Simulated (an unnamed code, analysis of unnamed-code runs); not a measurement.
# As_P in monolayer ZnPS3: energy, spin and levels, part 2 of 3

Question: what does As_P cost in monolayer ZnPS3, which spin state does it take, and where do its states lie against the vacuum level? Model: a cell of 40 host atoms with 1 P taken out and 1 As put in, with vacuum above and below.

unnamed code; plane-wave PAW DFT, PBE, LDA and PBEsol; supercells relaxed in a periodic cell with vacuum, the primitive cell and the final single points with the Coulomb interaction cut along the normal.

So far. Step 4 (Band edges against the vacuum level): The band edges were searched for over the zone, on the density of this mesh. The valence top lies 6.11 eV and the conduction bottom 4.01 eV below the vacuum level: a gap of 2.10 eV.

## Step 5: Relaxing the neutral defect

Level of this step: plane-wave PAW DFT, PBE, fully periodic cell with vacuum; relaxation of a defect in a monolayer at fixed charge, a uniform background where charged (unnamed code).

Atoms start from random displacements, so no symmetry is imposed. The relaxation runs in a plain periodic cell, 17 Å high against 33 Å with the cut-off, with 14 Å between the perfect sheet and its image; that is cheaper, but a defect with a dipole feels the field of its images there.

q0.relax/input.yaml

```yaml
crystal:
  lattice:
    - [12.02398906, 0.00038646, 0.0]
    - [-6.01101367, 10.41364623, 0.0]
    - [0.0, 0.0, 17.0]
  atoms:
    - { symbol: Zn, position: [-0.00010217, 0.00010217, 0.5] }
    - { symbol: Zn, position: [0.33314317, 0.16685683, 0.5] }
    - { symbol: P, position: [0.16654013, 0.33349913, 0.43497429] }
    - { symbol: P, position: [0.16650087, 0.33345987, 0.56502571] }
    - { symbol: S, position: [0.00165996, 0.33350429, 0.40494535] }
    - { symbol: S, position: [0.33140131, 0.49836031, 0.40496048] }
    - { symbol: S, position: [0.16654529, 0.16861896, 0.40494535] }
    - { symbol: S, position: [0.16649571, 0.49834004, 0.59505465] }
    - { symbol: S, position: [0.00163969, 0.16859869, 0.59503952] }
    - { symbol: S, position: [0.33138104, 0.33345471, 0.59505465] }
    - { symbol: Zn, position: [-0.00010217, 0.50010217, 0.5] }
    - { symbol: Zn, position: [0.33314317, 0.66685683, 0.5] }
    - { symbol: P, position: [0.16654013, 0.83349913, 0.43497429] }
    - { symbol: P, position: [0.16650087, 0.83345987, 0.56502571] }
    - { symbol: S, position: [0.00165996, 0.83350429, 0.40494535] }
    - { symbol: S, position: [0.33140131, 0.99836031, 0.40496048] }
    - { symbol: S, position: [0.16654529, 0.66861896, 0.40494535] }
    - { symbol: S, position: [0.16649571, 0.99834004, 0.59505465] }
    - { symbol: S, position: [0.00163969, 0.66859869, 0.59503952] }
    - { symbol: S, position: [0.33138104, 0.83345471, 0.59505465] }
    - { symbol: Zn, position: [0.49989783, 0.00010217, 0.5] }
    - { symbol: Zn, position: [0.83314317, 0.16685683, 0.5] }
    - { symbol: P, position: [0.66654013, 0.33349913, 0.43497429] }
    - { symbol: As, position: [0.66650087, 0.33345987, 0.56502571] }
    - { symbol: S, position: [0.50165996, 0.33350429, 0.40494535] }
    - { symbol: S, position: [0.83140131, 0.49836031, 0.40496048] }
    - { symbol: S, position: [0.66654529, 0.16861896, 0.40494535] }
    - { symbol: S, position: [0.66649571, 0.49834004, 0.59505465] }
    - { symbol: S, position: [0.50163969, 0.16859869, 0.59503952] }
    - { symbol: S, position: [0.83138104, 0.33345471, 0.59505465] }
    - { symbol: Zn, position: [0.49989783, 0.50010217, 0.5] }
    - { symbol: Zn, position: [0.83314317, 0.66685683, 0.5] }
    - { symbol: P, position: [0.66654013, 0.83349913, 0.43497429] }
    - { symbol: P, position: [0.66650087, 0.83345987, 0.56502571] }
    - { symbol: S, position: [0.50165996, 0.83350429, 0.40494535] }
    - { symbol: S, position: [0.83140131, 0.99836031, 0.40496048] }
    - { symbol: S, position: [0.66654529, 0.66861896, 0.40494535] }
    - { symbol: S, position: [0.66649571, 0.99834004, 0.59505465] }
    - { symbol: S, position: [0.50163969, 0.66859869, 0.59503952] }
    - { symbol: S, position: [0.83138104, 0.83345471, 0.59505465] }
basis:
  ecutwfc: 420
  xc_grid: 2
hamiltonian:
  xc: pbe
kpoints:
  mp_grid: { grid: [2, 2, 1] }
scf:
  occupations: { method: fixed }
  max_iter: 80
output:
  forces: true
relax:
  f_tol: 0.02
  max_steps: 80
  random_displacement: { amplitude: 0.08, seed: 5578 }
```

Run with:

```console
$ dft run input.yaml --threads 4 --pin off --max-ram 10362MiB --backend cpu --events-out ev --progress --plain --runs-dir out
```

Numbers of over 12 decimals in the logs are rounded to 6 here.

The log of the run:

```text
[...]
Crystal: 40 atoms, lattice volume = 2128.670 Å³
Basis set: ecut = 420 eV, 41607 PW (Γ), exchange–correlation on 162×162×240 points (8 copies of the dense FFT grid, shifted against one another)
Bands: 185, of which v1, the nominal top of the filled ones, is band 145 counted from 1 (144 counted from 0)
Symmetry: 1 space group operations
k-points: 4
[...]
SCF iter   1: F=—  HF=-58361.279240 eV  |F-HF|=—  |Δ(HF+E_count)|=         —  Δρ=1.03e-3  dr2=3.88e-2  ethr=1.77e-3  ⟨swp⟩=6.2  Hψ=2816  notcnv=0  defer=148
[...]
SCF iter   6: F=-58361.297324 eV  HF=-58361.297322 eV  |F-HF|=2.07e-6  |Δ(HF+E_count)|=   2.92e-6  Δρ=1.19e-5  dr2=2.48e-6  ethr=3.45e-9  ⟨swp⟩=5.0  Hψ=2710  notcnv=0
SCF 1 converged in 6 iterations: F = -58361.297324 eV  dr2 = 2.48e-6
[...]
relax step   1: F+E_penalty+E_count = -58361.29732400 eV  Δ(F+E_penalty+E_count) = +0.000e0 eV  max|allowed force component| = 2.540e0 eV/Å  Δτ_max = 0.0000 Å  (6 SCF iters, dr2 threshold 1.00e-5 eV, accepted)
[...]
relax step   2: F+E_penalty+E_count = -58362.76189175 eV  Δ(F+E_penalty+E_count) = -1.465e0 eV  max|allowed force component| = 6.281e-1 eV/Å  Δτ_max = 0.1965 Å  (6 SCF iters, dr2 threshold 1.00e-4 eV, accepted)
relax step   3: F+E_penalty+E_count = -58362.97991808 eV  Δ(F+E_penalty+E_count) = -2.180e-1 eV  max|allowed force component| = 9.969e-2 eV/Å  Δτ_max = 0.1086 Å  (6 SCF iters, dr2 threshold 2.47e-5 eV, accepted)
relax step   4: F+E_penalty+E_count = -58362.98559623 eV  Δ(F+E_penalty+E_count) = -5.678e-3 eV  max|allowed force component| = 2.292e-2 eV/Å  Δτ_max = 0.0222 Å  (6 SCF iters, dr2 threshold 6.21e-7 eV, accepted)
[...]
relax step   5: F+E_penalty+E_count = -58362.98619247 eV  Δ(F+E_penalty+E_count) = -5.962e-4 eV  max|allowed force component| = 1.162e-2 eV/Å  Δτ_max = 0.0097 Å  (6 SCF iters, accepted)
SCF converged after 6 iterations
Free energy (F): -58362.986192 eV
[...]
Internal energy: -58362.986192 eV  (E = F + TS)
E sigma→0 (E₀):  -58362.986192 eV
Fermi energy:    -1.867738 eV
[...]
--- Forces (eV/Å), atoms counted from 1 ---
  atom   1  Zn     0.00015571    -0.00030595     0.00172983
  atom   2  Zn     0.00083112     0.00217245     0.00170705
  atom   3  P      0.00008120     0.00038878    -0.00100674
  atom   4  P     -0.00288257    -0.00014254     0.00083391
  atom   5  S      0.00036750     0.00009377    -0.00018307
  atom   6  S      0.00071917    -0.00116427    -0.00086088
  atom   7  S      0.00028542     0.00019561     0.00008302
  atom   8  S      0.00228094     0.00103747    -0.00062126
  atom   9  S      0.00276157     0.00033891    -0.00012953
  atom  10  S      0.00132619     0.00096716    -0.00230091
  atom  11  Zn    -0.00126827     0.00068743     0.00043098
  atom  12  Zn    -0.00158256    -0.00024435     0.00226598
  atom  13  P     -0.00077273    -0.00032121    -0.00097790
  atom  14  P      0.00048967     0.00238568     0.00120300
  atom  15  S      0.00057434    -0.00156624    -0.00033510
  atom  16  S      0.00040075     0.00003867    -0.00109010
  atom  17  S     -0.00056249    -0.00102763    -0.00066761
  atom  18  S     -0.00130163    -0.00224311    -0.00073741
  atom  19  S     -0.00074596    -0.00230036    -0.00151560
  atom  20  S     -0.00098506    -0.00192765    -0.00049130
  atom  21  Zn     0.00101394     0.00053285     0.00110425
  atom  22  Zn    -0.00137548    -0.00065440     0.00184967
  atom  23  P     -0.00046568    -0.00008841     0.01162315
  atom  24  As    -0.00000386     0.00091794    -0.00461082
[...]
atom  33  P      0.00070558    -0.00079800    -0.00116039
  atom  34  P      0.00122716    -0.00284797     0.00130430
  atom  35  S     -0.00000086     0.00110217    -0.00037982
  atom  36  S     -0.00174725     0.00023779    -0.00080282
  atom  37  S      0.00027566     0.00088515     0.00008429
  atom  38  S     -0.00058060     0.00168426    -0.00208787
  atom  39  S     -0.00114768     0.00227612     0.00001748
  atom  40  S     -0.00052499     0.00253108    -0.00015430
  max |Σ_I F_I| component: 1.05e-5 eV/Å
--- Relaxed structure (5 steps of the walk, 5 accepted, 0 SCFs on fresh bases) ---
  F+E_penalty+E_count = -58362.98619247 eV   max|allowed force component| = 1.162e-2 eV/Å
  atoms:
    - { symbol: Zn, position: [0.000526, 0.000657, 0.498412] }
    - { symbol: Zn, position: [0.332587, 0.165304, 0.500702] }
    - { symbol: P, position: [0.168413, 0.334015, 0.434895] }
    - { symbol: P, position: [0.168963, 0.333936, 0.564969] }
    - { symbol: S, position: [0.003847, 0.334072, 0.404647] }
    - { symbol: S, position: [0.333458, 0.498884, 0.404757] }
    - { symbol: S, position: [0.168601, 0.169173, 0.404686] }
    - { symbol: S, position: [0.170600, 0.499341, 0.595272] }
    - { symbol: S, position: [0.005151, 0.168522, 0.595193] }
    - { symbol: S, position: [0.333845, 0.333889, 0.594535] }
    - { symbol: Zn, position: [0.001716, 0.499843, 0.500844] }
    - { symbol: Zn, position: [0.333881, 0.667359, 0.498353] }
    - { symbol: P, position: [0.165955, 0.832783, 0.434909] }
    - { symbol: P, position: [0.165351, 0.832157, 0.564980] }
    - { symbol: S, position: [0.000940, 0.832659, 0.404736] }
    - { symbol: S, position: [0.330542, 0.997373, 0.404675] }
    - { symbol: S, position: [0.165779, 0.667752, 0.404736] }
    - { symbol: S, position: [0.163711, 0.995935, 0.595266] }
    - { symbol: S, position: [0.000432, 0.667275, 0.594530] }
    - { symbol: S, position: [0.329115, 0.830485, 0.595248] }
    - { symbol: Zn, position: [0.498542, -0.000523, 0.500752] }
    - { symbol: Zn, position: [0.835800, 0.168154, 0.500667] }
    - { symbol: P, position: [0.667193, 0.334036, 0.429684] }
    - { symbol: As, position: [0.667125, 0.333939, 0.566054] }
    - { symbol: S, position: [0.501713, 0.334055, 0.403411] }
    - { symbol: S, position: [0.832718, 0.499522, 0.403475] }
    - { symbol: S, position: [0.667186, 0.168543, 0.403397] }
    - { symbol: S, position: [0.667159, 0.510558, 0.596407] }
    - { symbol: S, position: [0.490508, 0.157332, 0.596347] }
    - { symbol: S, position: [0.843713, 0.333901, 0.596395] }
    - { symbol: Zn, position: [0.501316, 0.502655, 0.500778] }
    - { symbol: Zn, position: [0.833003, 0.668472, 0.500714] }
    - { symbol: P, position: [0.667187, 0.835245, 0.434873] }
    - { symbol: P, position: [0.667150, 0.835797, 0.564944] }
    - { symbol: S, position: [0.502345, 0.835463, 0.404697] }
    - { symbol: S, position: [0.832072, 1.000265, 0.404730] }
    - { symbol: S, position: [0.667158, 0.670637, 0.404622] }
    - { symbol: S, position: [0.667149, 1.000691, 0.594525] }
    - { symbol: S, position: [0.501717, 0.672010, 0.595196] }
    - { symbol: S, position: [0.832520, 0.837355, 0.595231] }
```

It took 2 min on 4 threads of Arm Neoverse V1, shared host; peak memory 7.1 GiB.

In the next tables energies count from the displaced start, and moves from the positions in the input.

Relaxation path:

| step | energy less that of the first step (eV) | largest force component (eV/Å) |
| --- | --- | --- |
| 1 | 0.0000 | 2.5401 |
| 2 | -1.4646 | 0.6281 |
| 3 | -1.6826 | 0.0997 |
| 4 | -1.6883 | 0.0229 |
| 5 | -1.6889 | 0.0116 |

The atoms that moved most (Å, from the sites as typed, ahead of the random displacement, the mean shift of all atoms taken out):

| atom | dx | dy | dz | length |
| --- | --- | --- | --- | --- |
| S29 | -0.071 | -0.123 | 0.025 | 0.144 |
| S30 | 0.141 | -0.001 | 0.026 | 0.143 |
| S28 | -0.070 | 0.122 | 0.026 | 0.143 |
| P23 | 0.000 | 0.000 | -0.087 | 0.087 |
| S8 | 0.039 | 0.005 | 0.007 | 0.040 |
| S20 | -0.014 | -0.036 | 0.006 | 0.039 |
| S39 | -0.024 | 0.030 | 0.006 | 0.039 |
| S18 | -0.024 | -0.030 | 0.006 | 0.039 |

Final coordinates:

```xyz
40
Lattice="12.0240 0.0004 0.0000 -6.0110 10.4136 0.0000 0.0000 0.0000 17.0000" Properties=species:S:1:pos:R:3
Zn    0.0024    0.0068    8.4730
Zn    3.0054    1.7215    8.5119
P     0.0172    3.4784    7.3932
P     0.0243    3.4776    9.6045
S    -1.9619    3.4789    6.8790
S     1.0107    5.1953    6.8809
S     1.0104    1.7618    6.8797
S    -0.9503    5.2000   10.1196
S    -0.9511    1.7549   10.1183
S     2.0071    3.4771   10.1071
Zn   -2.9839    5.2052    8.5143
Zn    0.0031    6.9498    8.4720
P    -3.0104    8.6724    7.3934
P    -3.0139    8.6659    9.6047
S    -4.9938    8.6710    6.8805
S    -2.0208   10.3864    6.8795
S    -2.0205    6.9538    6.8805
S    -4.0181   10.3714   10.1195
S    -4.0058    6.9488   10.1070
S    -1.0348    8.6485   10.1192
Zn    5.9976   -0.0052    8.5128
Zn    9.0389    1.7514    8.5113
P     6.0144    3.4788    7.3046
As    6.0142    3.4778    9.6229
S     4.0246    3.4789    6.8580
S     7.0100    5.2022    6.8591
S     7.0091    1.7554    6.8578
S     4.9529    5.3170   10.1389
S     4.9521    1.6386   10.1379
S     8.1377    3.4775   10.1387
Zn    3.0064    5.2347    8.5132
Zn    5.9978    6.9616    8.5121
P     3.0016    8.6982    7.3928
P     2.9978    8.7039    9.6041
S     1.0182    8.7004    6.8798
S     3.9922   10.4167    6.8804
S     3.9907    6.9840    6.8786
S     2.0066   10.4211   10.1069
S     1.9932    6.9983   10.1183
S     4.9769    8.7202   10.1189
```

Neighbours of the ideal centre at the end:

```csv
atom,distance (Å)
As24,0.019
S29,2.183
S28,2.191
S30,2.194
P23,2.301
S25,3.389
S27,3.391
S26,3.396
```

With the common shift of the atoms taken out, the largest displacement is 0.14 Å, and the sheet with its defect is 0.05 Å thicker than the perfect one.

[end of part 2 of 3]

[Logs are printed without paths, hosts, clocks, repeated set-up lines and the standing remarks that a program may print on its own settings, such as how far it seeks lower states.]

[Hosts, paths, dates, database ids (printed as entryN), source tags and the programs' standing remarks are cut or masked in the printed files.]

[Maps of the electrostatic potential energy from the unnamed code leave out the sawtooth potential of an applied field or a dipole correction, so their vacuum need not be flat.]
